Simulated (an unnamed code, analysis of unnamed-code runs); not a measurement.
## Charge state 0 of Tl_Si in Si (Fd-3m)

Wanted: the geometry of Tl_Si at charge 0 in Si (Fd-3m), and the states that it brings. We take a cell of 216 host atoms with 1 Si taken out and 1 Tl put in.

Program: the unnamed code. Level of theory: plane-wave PAW DFT, r2SCAN; relaxation and single points of a defect supercell. Results are calculated unless marked as measured.

### 1. Set-up

The cell holds 216 atoms: 215 Si and 1 Tl. Cell: a = 16.333 Å, b = 16.333 Å, c = 16.333 Å, α = 90.0°, β = 90.0°, γ = 90.0°. It derives from Si (space group Fd-3m). Nearest the centre at fractional (0.417, 0.417, 0.417): Tl109 at 0.00 Å, Si108 at 2.36 Å, Si107 at 2.36 Å, Si106 at 2.36 Å, Si105 at 2.36 Å, Si78 at 3.85 Å, Si31 at 3.85 Å, Si16 at 3.85 Å.

Screening for the image-charge correction: ε∞ = 13.32, ε0 = 13.32, computed on the host (DFPT, PBEsol, on the r2SCAN cell), and a cell off the functional's own equilibrium shifts the ionic part.

The cell's shortest repeat is 16.3 Å.

The total moment is held at 1 μB.

### 2. Geometry, r2SCAN

Random displacements of about 0.05 Å break the site symmetry at the start, so that the relaxation can reach a distorted minimum if there is one. Forces are taken at the zone centre alone. The electron count is odd, so at least one spin is unpaired; this run locks the moment at 1 μB.

The input, q0_M1.relax_smeared/input.yaml:

```yaml
crystal:
  lattice:
    - [16.33273869, 0.0, 0.0]
    - [0.0, 16.33273869, 0.0]
    - [0.0, 0.0, 16.33273869]
  atoms:
    - { symbol: Si, position: [0.0, 0.0, 0.0] }
    - { symbol: Si, position: [0.0, 0.16666667, 0.16666667] }
[... 9 atom lines left out ...]
    - { symbol: Si, position: [0.16666667, 0.16666667, 0.33333333] }
[... 3 atom lines left out ...]
    - { symbol: Si, position: [0.25, 0.25, 0.41666667] }
[... 14 atom lines left out ...]
    - { symbol: Si, position: [0.25, 0.41666667, 0.25] }
[... 3 atom lines left out ...]
    - { symbol: Si, position: [0.16666667, 0.33333333, 0.5] }
    - { symbol: Si, position: [0.16666667, 0.5, 0.33333333] }
    - { symbol: Si, position: [0.08333333, 0.41666667, 0.41666667] }
[... 1 atom line left out ...]
    - { symbol: Si, position: [0.25, 0.41666667, 0.58333333] }
    - { symbol: Si, position: [0.25, 0.58333333, 0.41666667] }
[... 3 atom lines left out ...]
    - { symbol: Si, position: [0.16666667, 0.5, 0.66666667] }
[... 14 atom lines left out ...]
    - { symbol: Si, position: [0.16666667, 0.66666667, 0.5] }
[... 14 atom lines left out ...]
    - { symbol: Si, position: [0.33333333, 0.16666667, 0.16666667] }
[... 3 atom lines left out ...]
    - { symbol: Si, position: [0.41666667, 0.25, 0.25] }
[... 3 atom lines left out ...]
    - { symbol: Si, position: [0.33333333, 0.16666667, 0.5] }
[... 1 atom line left out ...]
    - { symbol: Si, position: [0.5, 0.16666667, 0.33333333] }
    - { symbol: Si, position: [0.41666667, 0.08333333, 0.41666667] }
    - { symbol: Si, position: [0.41666667, 0.25, 0.58333333] }
[... 1 atom line left out ...]
    - { symbol: Si, position: [0.58333333, 0.25, 0.41666667] }
[... 3 atom lines left out ...]
    - { symbol: Si, position: [0.5, 0.16666667, 0.66666667] }
[... 5 atom lines left out ...]
    - { symbol: Si, position: [0.33333333, 0.5, 0.16666667] }
    - { symbol: Si, position: [0.5, 0.33333333, 0.16666667] }
[... 1 atom line left out ...]
    - { symbol: Si, position: [0.41666667, 0.41666667, 0.08333333] }
    - { symbol: Si, position: [0.41666667, 0.58333333, 0.25] }
    - { symbol: Si, position: [0.58333333, 0.41666667, 0.25] }
[... 1 atom line left out ...]
    - { symbol: Si, position: [0.33333333, 0.33333333, 0.33333333] }
    - { symbol: Si, position: [0.33333333, 0.5, 0.5] }
    - { symbol: Si, position: [0.5, 0.33333333, 0.5] }
    - { symbol: Si, position: [0.5, 0.5, 0.33333333] }
    - { symbol: Tl, position: [0.41666667, 0.41666667, 0.41666667] }
    - { symbol: Si, position: [0.41666667, 0.58333333, 0.58333333] }
    - { symbol: Si, position: [0.58333333, 0.41666667, 0.58333333] }
    - { symbol: Si, position: [0.58333333, 0.58333333, 0.41666667] }
    - { symbol: Si, position: [0.33333333, 0.33333333, 0.66666667] }
[... 2 atom lines left out ...]
    - { symbol: Si, position: [0.5, 0.5, 0.66666667] }
    - { symbol: Si, position: [0.41666667, 0.41666667, 0.75] }
[... 5 atom lines left out ...]
    - { symbol: Si, position: [0.5, 0.66666667, 0.16666667] }
[... 5 atom lines left out ...]
    - { symbol: Si, position: [0.33333333, 0.66666667, 0.33333333] }
[... 1 atom line left out ...]
    - { symbol: Si, position: [0.5, 0.66666667, 0.5] }
[... 1 atom line left out ...]
    - { symbol: Si, position: [0.41666667, 0.75, 0.41666667] }
[... 20 atom lines left out ...]
    - { symbol: Si, position: [0.66666667, 0.16666667, 0.5] }
[... 15 atom lines left out ...]
    - { symbol: Si, position: [0.66666667, 0.5, 0.16666667] }
[... 6 atom lines left out ...]
    - { symbol: Si, position: [0.66666667, 0.33333333, 0.33333333] }
    - { symbol: Si, position: [0.66666667, 0.5, 0.5] }
[... 2 atom lines left out ...]
    - { symbol: Si, position: [0.75, 0.41666667, 0.41666667] }
[... 3 atom lines left out ...]
    - { symbol: Si, position: [0.66666667, 0.33333333, 0.66666667] }
[... 15 atom lines left out ...]
    - { symbol: Si, position: [0.66666667, 0.66666667, 0.33333333] }
[... 14 atom lines left out ...]
    - { symbol: Si, position: [0.91666667, 0.91666667, 0.75] }
  host:
    repeats: [3, 3, 3]
    atoms:
      - { symbol: Si, position: [0.0, 0.0, 0.0] }
      - { symbol: Si, position: [0.0, 0.5, 0.5] }
      # ... 6 more atoms of the perfect host
basis:
  ecutwfc: 500
  xc_grid: 2
hamiltonian:
  xc: r2scan
kpoints:
  mp_grid: { grid: [1, 1, 1] }
magnetization:
  spin_polarized: true
  initial_magnetization: 1
  spin_locking: { lock_magnetization: hard }
scf:
  occupations: { method: fermi_dirac, width: 0.01 }
  max_iter: 100
output:
  forces: true
  charged_corrections:
    epsilon: 13.32
    static_epsilon: 13.32
    defect_position: [0.416667, 0.416667, 0.416667]
relax:
  f_tol: 0.01
  max_steps: 80
  random_displacement: { amplitude: 0.05, seed: 3473 }
checkpoint:
  write: "../q0_M1.relax_smeared.run"
  compress: false
  write_wavefunctions: true
  write_every: 100000
```

Run with:

```sh
$ dft run input.yaml --threads 12 --pin off --max-ram 56524MiB --backend cuda --events-out ev --progress --plain --runs-dir out
```

Numbers of over 12 decimals in the logs are rounded to 6 here.

Output:

```text
[... repeated set-up lines and file paths are left out, and long positions are rounded to six places ...]
Warning: This run holds its total moment fixed (magnetization.spin_locking.lock_magnetization: hard) and mixes its density by anderson or broyden (scf.mixing.algorithm, typed or taken by auto). [...]
Engine: dft, aarch64-unknown-linux-gnu
Pseudopotentials: kind: paw
Pseudopotential: Si, paw, valence charge 4, recommended cutoff 500 eV (meta_gga), Si.paw
Pseudopotential: Tl, paw, valence charge 13, recommended cutoff 500 eV (meta_gga), Tl.paw
Functional definition: r2SCAN
  parameter k0 = 0.174
  parameter k1 = 0.065
  parameter a1 = 4.9479
  exchange = r2scan_x(k0 = k0, k1 = k1, a1 = a1)
  correlation = r2scan_c
[...]
Crystal: 216 atoms, lattice volume = 4356.894 Å³
Basis set: ecut = 500 eV, 110699 PW (Γ), exchange–correlation on 240×240×240 points (8 copies of the dense FFT grid, shifted against one another)
Bands: 653, of which v1, the nominal top of the filled ones, is band 437 counted from 1 (436 counted from 0)
Symmetry: 1 space group operations
k-points: 1
Non-local potential: Si, projectors of the file, l = 0: 2, l = 1: 2, l = 2: 2
Non-local potential: Tl, projectors of the file, l = 0: 2, l = 1: 2, l = 2: 2, l = 3: 1
PAW form: soft (Blöchl's): semilocal exchange-correlation on the pseudo side does not see the compensation charge
PAW frozen core: Si, regenerated for the run's functional (the file was generated under x = pbe(κ = 0.804, μ = 0.219515), c = pbe(β = 0.066725))
PAW frozen core: Tl, regenerated for the run's functional (the file was generated under x = pbe(κ = 0.804, μ = 0.219515), c = pbe(β = 0.066725))
PAW one-centre angular grid: Si, 302 points (default); XC on 160 Gauss nodes
PAW one-centre angular grid: Tl, 590 points (default); XC on 160 Gauss nodes
Initial density: superposition of atomic densities (chi_scale 0.1, normalization cell)
Starting moments: Σ|m| = 1 μB on 216 of 216 sites
Initial wavefunctions: pseudopotential atomic-orbital guess
[...]
Functional: x = r2scan, c = r2scan; τ floored in thin density (d = 2e-4 eV/Å³)
SCF iter   1: F=—  HF=-148845.348057 eV  |F-HF|=—  |Δ(HF+E_count)|=         —  Δρ=2.30e-2 (↑2.30e-2 ↓2.29e-2)  dr2=8.06e1  dr2_τ=3.98e-1  dr2_m=1.64e-3  M=1.000 μB ∫|m|=1.003 μB  β_m=1.20  ethr=3.10e-3  ⟨swp⟩=6.0  Hψ=6008  notcnv=0  defer=284
preconditioner: auto → Resta (q_TF=auto, 2.087 Å⁻¹)  ε∞=4.8  [insulator: Δε(μ)=0.043 eV  Ē_g=8.573 eV  σ=0.010 eV  W_gap=0.79  n_scr=690 (ndim 8)  ℏωp=16.6 eV  f_vac=0.000  D(μ)=19.05/eV (n_scr^D=56)  ε∞_Penn≈4.8]
spin=Collinear: Resta preconditioning applied to the charge; magnetization (m = ρ↑ − ρ↓) channel mixes plain (no charge-response kernel on spin).
SCF iter   2: F=—  HF=-148844.814331 eV  |F-HF|=—  |Δ(HF+E_count)|=   5.34e-1  Δρ=1.74e-2 (↑1.74e-2 ↓1.74e-2)  dr2=4.67e1  dr2_τ=3.16e-2  dr2_m=1.33e-4  M=1.000 μB ∫|m|=1.144 μB  β_m=1.20  ethr=3.10e-3  ⟨swp⟩=1.0  Hψ=1502  notcnv=0  defer=359  κ⁻¹=1.0e0(r=1)
[...]
SCF iter  11: F=-148848.190443 eV  HF=-148848.190442 eV  |F-HF|=4.39e-7  |Δ(HF+E_count)|=   1.38e-6  Δρ=2.34e-6 (↑2.34e-6 ↓2.19e-6)  dr2=4.93e-7  dr2_τ=2.19e-9  dr2_m=1.18e-8  M=1.000 μB ∫|m|=1.187 μB  ethr=2.86e-10  ⟨swp⟩=3.5  Hψ=3062  notcnv=0
SCF 1 converged in 11 iterations: F = -148848.190443 eV  dr2 = 4.93e-7
  greatest PAW one-centre occupation: 0.951 electrons in one spin orbital (limit 2), on the Tl atom at site 108 (counted from 0), in its partial waves of l = 2
relax step   1: F+E_penalty+E_count = -148848.19044257 eV  Δ(F+E_penalty+E_count) = +0.000e0 eV  max|allowed force component| = 2.755e0 eV/Å  Δτ_max = 0.0000 Å  (11 SCF iters, dr2 threshold 2.50e-6 eV, accepted)
[... the SCF cycles and remarks between the steps are left out from here to the last step ...]
relax step   2: F+E_penalty+E_count = -148852.53807740 eV  Δ(F+E_penalty+E_count) = -4.348e0 eV  max|allowed force component| = 3.775e-1 eV/Å  Δτ_max = 0.1952 Å  (8 SCF iters, dr2 threshold 1.00e-4 eV, accepted)
relax step   3: F+E_penalty+E_count = -148852.64764763 eV  Δ(F+E_penalty+E_count) = -1.096e-1 eV  max|allowed force component| = 6.423e-1 eV/Å  Δτ_max = 0.2000 Å  (8 SCF iters, dr2 threshold 8.91e-6 eV, accepted)
relax step   4: F+E_penalty+E_count = -148852.78897337 eV  Δ(F+E_penalty+E_count) = -1.413e-1 eV  max|allowed force component| = 1.568e-1 eV/Å  Δτ_max = 0.1985 Å  (8 SCF iters, dr2 threshold 2.58e-5 eV, accepted)
relax step   5: F+E_penalty+E_count = -148852.79498429 eV  Δ(F+E_penalty+E_count) = -6.011e-3 eV  max|allowed force component| = 2.548e-2 eV/Å  Δτ_max = 0.0234 Å  (7 SCF iters, dr2 threshold 1.54e-6 eV, accepted)
relax step   6: F+E_penalty+E_count = -148852.79555406 eV  Δ(F+E_penalty+E_count) = -5.698e-4 eV  max|allowed force component| = 1.595e-2 eV/Å  Δτ_max = 0.0048 Å  (8 SCF iters, accepted)
relax step   7: F+E_penalty+E_count = -148852.78973222 eV  Δ(F+E_penalty+E_count) = +5.822e-3 eV  max|allowed force component| = 1.040e-1 eV/Å  Δτ_max = 0.0162 Å  (9 SCF iters, rejected (line search))
relax step   8: F+E_penalty+E_count = -148852.79590560 eV  Δ(F+E_penalty+E_count) = -3.515e-4 eV  max|allowed force component| = 1.334e-2 eV/Å  Δτ_max = 0.0055 Å  (9 SCF iters, accepted)
[...]
relax step   9: F+E_penalty+E_count = -148852.79600605 eV  Δ(F+E_penalty+E_count) = -1.005e-4 eV  max|allowed force component| = 5.012e-3 eV/Å  Δτ_max = 0.0044 Å  (8 SCF iters, accepted)
[...]
SCF converged after 2 iterations
[...]
- { symbol: Si, position: [0.916814, 0.249916, 0.416506] }
    - { symbol: Si, position: [0.666993, -0.000139, 0.666649] }
    - { symbol: Si, position: [0.666989, 0.166501, 0.833283] }
    - { symbol: Si, position: [0.833536, -3.283060168224157e-5, 0.833174] }
    - { symbol: Si, position: [0.833758, 0.166589, 0.666552] }
    - { symbol: Si, position: [0.750212, 0.083260, 0.749889] }
    - { symbol: Si, position: [0.750234, 0.249770, 0.916564] }
    - { symbol: Si, position: [0.916798, 0.083223, 0.916525] }
    - { symbol: Si, position: [0.916978, 0.249858, 0.749856] }
    - { symbol: Si, position: [0.666868, 0.333184, -0.000304] }
    - { symbol: Si, position: [0.668120, 0.499784, 0.165211] }
    - { symbol: Si, position: [0.833628, 0.333178, 0.166459] }
    - { symbol: Si, position: [0.833837, 0.500172, -0.000516] }
    - { symbol: Si, position: [0.750933, 0.416316, 0.082397] }
    - { symbol: Si, position: [0.750056, 0.583092, 0.250052] }
    - { symbol: Si, position: [0.916807, 0.416564, 0.249839] }
    - { symbol: Si, position: [0.916725, 0.583277, 0.083320] }
    - { symbol: Si, position: [0.666851, 0.333137, 0.333563] }
    - { symbol: Si, position: [0.666847, 0.499577, 0.500004] }
    - { symbol: Si, position: [0.833602, 0.333175, 0.499967] }
    - { symbol: Si, position: [0.833608, 0.499887, 0.333254] }
    - { symbol: Si, position: [0.750222, 0.416495, 0.416650] }
    - { symbol: Si, position: [0.750078, 0.583151, 0.583178] }
    - { symbol: Si, position: [0.916813, 0.416637, 0.583233] }
    - { symbol: Si, position: [0.916806, 0.583307, 0.416578] }
    - { symbol: Si, position: [0.668839, 0.333429, 0.668462] }
    - { symbol: Si, position: [0.666857, 0.499988, 0.833197] }
    - { symbol: Si, position: [0.834148, 0.333152, 0.833705] }
    - { symbol: Si, position: [0.833616, 0.500002, 0.666640] }
    - { symbol: Si, position: [0.751414, 0.416633, 0.751148] }
    - { symbol: Si, position: [0.750004, 0.583282, 0.916599] }
    - { symbol: Si, position: [0.916733, 0.416536, 0.916610] }
    - { symbol: Si, position: [0.916698, 0.583414, 0.749961] }
    - { symbol: Si, position: [0.666819, 0.666632, -0.000127] }
    - { symbol: Si, position: [0.666822, 0.833281, 0.166513] }
    - { symbol: Si, position: [0.833460, 0.666631, 0.166514] }
    - { symbol: Si, position: [0.833468, 0.833287, -0.000142] }
    - { symbol: Si, position: [0.749966, 0.749784, 0.083366] }
    - { symbol: Si, position: [0.750012, 0.916554, 0.249868] }
    - { symbol: Si, position: [0.916727, 0.749822, 0.249870] }
[...]
- { symbol: Si, position: [0.750937, 0.750756, 0.416834] }
    - { symbol: Si, position: [0.750232, 0.916578, 0.583382] }
    - { symbol: Si, position: [0.916765, 0.750046, 0.583380] }
    - { symbol: Si, position: [0.916723, 0.916554, 0.416612] }
    - { symbol: Si, position: [0.666718, 0.666531, 0.666435] }
    - { symbol: Si, position: [0.666891, 0.833199, 0.833202] }
    - { symbol: Si, position: [0.833389, 0.666707, 0.833201] }
    - { symbol: Si, position: [0.833468, 0.833280, 0.666616] }
    - { symbol: Si, position: [0.750023, 0.749837, 0.749888] }
    - { symbol: Si, position: [0.750065, 0.916528, 0.916617] }
    - { symbol: Si, position: [0.916711, 0.749884, 0.916622] }
    - { symbol: Si, position: [0.916802, 0.916620, 0.749919] }
```

It took 37 s on 1 × NVIDIA GB200 with 12 threads of Arm Neoverse V2, shared host; peak memory 6.2 GiB.

[end of part 1 of 2]

[Logs are printed without paths, hosts, clocks, repeated set-up lines and the standing remarks that a program may print on its own settings, such as how far it seeks lower states.]

[Hosts, paths, dates, database ids (printed as entryN), source tags and the programs' standing remarks are cut or masked in the printed files.]

[A defect's name tells the site on which it was built; relaxed atoms can leave that site.]

[For some hosts the program warned that the k-mesh of the response run may be too coarse for force constants and the static dielectric constant; such warnings are not shown here.]
